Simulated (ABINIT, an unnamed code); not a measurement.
# Internal strain and the piezoelectric constant e₁₄ of cubic silicon carbide

Cubic SiC is grown as thin films for micromechanical resonators, and I want to know whether its own piezoelectricity could drive one. The response calculation gives me a tensor, but not the reason for its size. I therefore rebuild $e_{14}$ by hand from the motion of the two sublattices.

## What the shear does to the atoms

An engineering shear $\varepsilon_4$ leaves the relative position of the sublattices along $x$ free. I write the shift as $u=\zeta a\varepsilon_4/4$, where $\zeta=1$ keeps all bond lengths equal and $\zeta=0$ means no internal shift. For small strains I keep only quadratic terms in the energy of a cell:

$$E=\tfrac12\Omega C_{44}^0\varepsilon_4^2-\Lambda u\varepsilon_4+\tfrac12\Phi u^2,\qquad \Phi=\mu\omega_T^2 .$$

Here $\mu$ is the reduced mass of Si and C. The transverse optical mode is the right one because it moves the sublattices at zero macroscopic field, the condition under which $C_{44}$ is defined. Minimising over $u$ gives $\Lambda=\Phi\zeta a/4$ and

$$C_{44}=C_{44}^0-\frac{\Phi}{\Omega}\left(\frac{\zeta a}{4}\right)^2 .$$

The shift carries the Born charge. With $\Omega=a^3/4$ the polarisation per unit strain is

$$e_{14}=e_{14}^0+s\,\frac{|Z^*|e\,\zeta}{a^2},\qquad \varepsilon_s-\varepsilon_\infty=\frac{Z^{*2}e^2}{\varepsilon_0\Phi\Omega}.$$

The sign $s$ depends on which sublattice sits at $\tfrac a4(1,1,1)$. Turning the axes by 90° about a cube axis reverses both parts of $e_{14}$ together, so their opposition does not depend on that choice.

| quantity | symbol | value | unit | origin |
| --- | --- | --- | --- | --- |
| cubic lattice constant | $a$ | 4.326 | Å | computed [1] |
| elastic constant C₁₁ | $C_{11}$ | 403.4 | GPa | computed [1] |
| elastic constant C₁₂ | $C_{12}$ | 140.7 | GPa | computed [1] |
| C₄₄ with relaxed ions, at zero field | $C_{44}$ | 254.5 | GPa | computed [1] |
| C₄₄ with clamped ions | $C_{44}^0$ | 284.6 | GPa | computed [1] |
| transverse optical frequency | $\tilde\nu_T$ | 798.0 | cm⁻¹ | computed [1] |
| electronic dielectric constant | $\varepsilon_\infty$ | 6.870 | – | computed [1] |
| static dielectric constant at fixed strain | $\varepsilon_s$ | 10.23 | – | computed [1] |
| clamped-ion piezoelectric constant, in the axes of the run | $e_{14}^0$ | 0.9051 | C/m² | computed [1] |
| mass of Si | $M_1$ | 28.085 | u | tabulated atomic mass (natural abundance) |
| mass of C | $M_2$ | 12.011 | u | tabulated atomic mass (natural abundance) |
| sign of the ionic part in these axes (set by which sublattice sits at a/4 (1,1,1) and by the sign of its Born charge) | $s$ | −1 | – | computed [1] |

[1] Computed: ABINIT 10.8.3, DFT LDA, scalar-relativistic, plane waves, PseudoDojo norm-conserving pseudopotentials.

Constants: $u$ = 1.6605×10⁻²⁷ kg; $c$ = 2.9979×10⁸ m/s; $e$ = 1.6022×10⁻¹⁹ C; $\varepsilon_0$ = 8.8542×10⁻¹² F/m.

The starting structure of one or more of the runs came from the Crystallography Open Database.

The runs behind the computed values (settings):

| task | program | k mesh | cutoff | occupations | volume an atom (Å³) |
| --- | --- | --- | --- | --- | --- |
| zone-centre analysis | ABINIT | 8×8×8 | 46 Ha | fixed | 10.118 |

## Force constant and charge

The cell volume is

$$\Omega=\frac{(4.326\ \text{Å})^3}{4}=20.24\ \text{Å}^3 .$$

The optical frequency is $\omega_T=2\pi c\times100\times798.0\ \text{m}^{-1}=1.503\times10^{14}\ \text{s}^{-1}$, with square $2.259\times10^{28}\ \text{s}^{-2}$, so

$$\Phi=\frac{28.085\times12.011}{28.085+12.011}\times1.6605\times10^{-27}\ \text{kg}\times2.259\times10^{28}\ \text{s}^{-2}=315.6\ \text{N/m}.$$

The lattice part of the dielectric constant is $10.23-6.870=3.360$, which gives

$$|Z^*|=\frac{\sqrt{3.360\times8.8542\times10^{-12}\times315.6\times20.24\times10^{-30}}}{1.6022\times10^{-19}}=2.72 ,$$

in units of $e$.

## Two values of the internal strain

Relaxing the ions lowers the shear constant by $284.6-254.5=30.1$ GPa. Hence

$$\zeta=\frac4a\sqrt{\frac{(C_{44}^0-C_{44})\Omega}{\Phi}}
=\frac{4}{4.326\times10^{-10}}\sqrt{\frac{30.1\times10^{9}\times20.24\times10^{-30}}{315.6}}=0.406 .$$

For an independent estimate I recall Keating's model, which has one constant for bond stretching and one for bond bending:

$$\zeta_K=\frac{2C_{12}}{C_{11}+C_{12}}=\frac{2\times140.7}{403.4+140.7}=0.517 .$$

## The piezoelectric constant and the coupling

With the first value,

$$e_{14}=0.9051-\frac{2.72\times1.6022\times10^{-19}\times0.406}{(4.326\times10^{-10})^2}=-0.0404\ \text{C/m}^2 .$$

The ionic part is $-0.9455$ C/m², so the two parts nearly cancel. With Keating's value,

$$e_{14}^K=0.9051-\frac{2.72\times1.6022\times10^{-19}\times0.517}{(4.326\times10^{-10})^2}=-0.299\ \text{C/m}^2 .$$

I carry the first value on. The strain coefficient is

$$d_{14}=\frac{e_{14}}{C_{44}}=\frac{-0.0404\ \text{C/m}^2}{254.5\times10^9\ \text{Pa}}=-0.159\ \text{pm/V}.$$

For a shear wave along [110] polarised along [001], the coupling is

$$K^2=\frac{e_{14}^2}{\varepsilon_0\varepsilon_sC_{44}}=\frac{(-0.0404)^2}{8.8542\times10^{-12}\times10.23\times254.5\times10^9}=0.0071\,\% .$$

| step | symbol | value | unit |
| --- | --- | --- | --- |
| volume of the primitive cell | $\Omega$ | 20.24 | Å³ |
| optical force constant μω_T² | $\Phi$ | 315.6 | N/m |
| size of the Born charge | $∣Z^*∣$ | 2.72 | e |
| internal-strain parameter from the two shear constants | $\zeta$ | 0.406 | – |
| internal-strain parameter by Keating's model | $\zeta_K$ | 0.517 | – |
| piezoelectric constant with the first value | $e_{14}$ | −0.0404 | C/m² |
| piezoelectric constant with Keating's value | $e_{14}^K$ | −0.299 | C/m² |
| strain coefficient | $d_{14}$ | −0.159 | pm/V |
| electromechanical coupling | $K^2$ | 0.0071 | % |

## Against the full response calculation

| quantity | estimate | reference | unit | estimate less reference |
| --- | --- | --- | --- | --- |
| e₁₄ with ζ from the shear constants, against the relaxed-ion tensor of the full response calculation | −0.0404 | −0.0423 (a) | C/m² | +0.0019 |
| e₁₄ with Keating's ζ, against the same | −0.299 | −0.0423 (a) | C/m² | −0.257 |
| Keating's ζ, against the value from the shear constants | 0.517 | 0.406 (a) | – | +0.111 (+27 %) |

(a) Full calculation, as in [1].

The reference is the relaxed-ion tensor from the same LDA response calculation, not a measurement. The first estimate differs from it by 0.0019 C/m². Half a unit in the last digit of $|Z^*|$ moves my result by nearly 0.002 C/m², and the same in $\zeta$ by about 0.001, so this is agreement. It checks the hand formula only, since both numbers rest on the same internal-strain response and the sign $s$ was itself taken from the calculation.

Keating's $\zeta$ is 27 % too high, and the cancellation turns that into an $e_{14}$ about seven times too large. I can show that the model itself is at fault. With $h=a/4$, bond stretching depends on $h\varepsilon_4-u$ and bond bending on $h\varepsilon_4+u$, so the energy is

$$E=A(h\varepsilon_4-u)^2+B(h\varepsilon_4+u)^2 .$$

Its minimum lies at $\zeta=(A-B)/(A+B)$, and putting this back gives $C_{44}=C_{44}^0(1-\zeta^2)$. A $\zeta$ of about one half would then remove a quarter of the clamped shear constant, whereas the computed relaxation removes about a tenth. Nor does refitting help: a tenth would need $\zeta$ near one third, below the 0.406 found above. Two short-range constants cannot describe this crystal's shear response. I suspect the missing long-range Coulomb forces between the charged sublattices, but have not tested that.

## What limits the answer

Inserting the expressions for $|Z^*|$ and $\zeta$ into the ionic part makes $\Phi$ and $a$ drop out:

$$e_{14}=e_{14}^0+s\sqrt{\varepsilon_0(\varepsilon_s-\varepsilon_\infty)(C_{44}^0-C_{44})}.$$

The optical frequency and the masses therefore do not limit $e_{14}$. The most delicate input is the difference $C_{44}^0-C_{44}$, which enters as a square root. If it were about 2.5 GPa smaller, roughly one per cent of either shear constant, $e_{14}$ would vanish; a larger reduction would change its sign. An error shared in proportion by both constants does much less harm. The clamped-ion part enters linearly, and an error of 4 or 5 % there also matches the whole result.

LDA errors of a few per cent in such quantities are ordinary, so for real cubic SiC I trust neither the sign of $e_{14}$ nor even its first digit. Nor can I give a firm upper bound. If the difference of the shear constants were 2.5 GPa larger instead of smaller, $e_{14}$ would roughly double. With a clamped-ion part 4 or 5 % lower as well, it would be about three times my result, and $K^2$, which scales as $e_{14}^2$, about nine times. Errors of a few per cent in the shear constants could carry both further still. The cell is another source of error. I used the lattice constant at which the LDA stress vanishes, and it is smaller than that of the structure the relaxation started from. Although $a$ drops out of the formula, every constant left in it was computed at that smaller cell. No response calculation at the larger cell or with another functional is included here. What survives is that the two parts of $e_{14}$ nearly cancel in this LDA calculation, so that small errors in either decide the result. The LDA coupling promises very little drive for a resonator, but it is not a safe design figure for a real film; that needs a measured $e_{14}$. At strains of a few per cent, second-order piezoelectric terms could outweigh so small a linear one, and this estimate no longer applies.

Measured cost of this study's runs, whether or not they are used above (LDA, SiC, 2 atoms), on shared hosts:

| program | run | k-mesh | cutoff | hardware | runs | wall time |
| --- | --- | --- | --- | --- | --- | --- |
| unnamed code | elastic constants | 12×12×12 | 1251.7 eV | 4 threads of Arm Neoverse V1 | 1 | 65 s |

Each time is that of one step. Some steps read the files of earlier runs, which need not all be listed here.
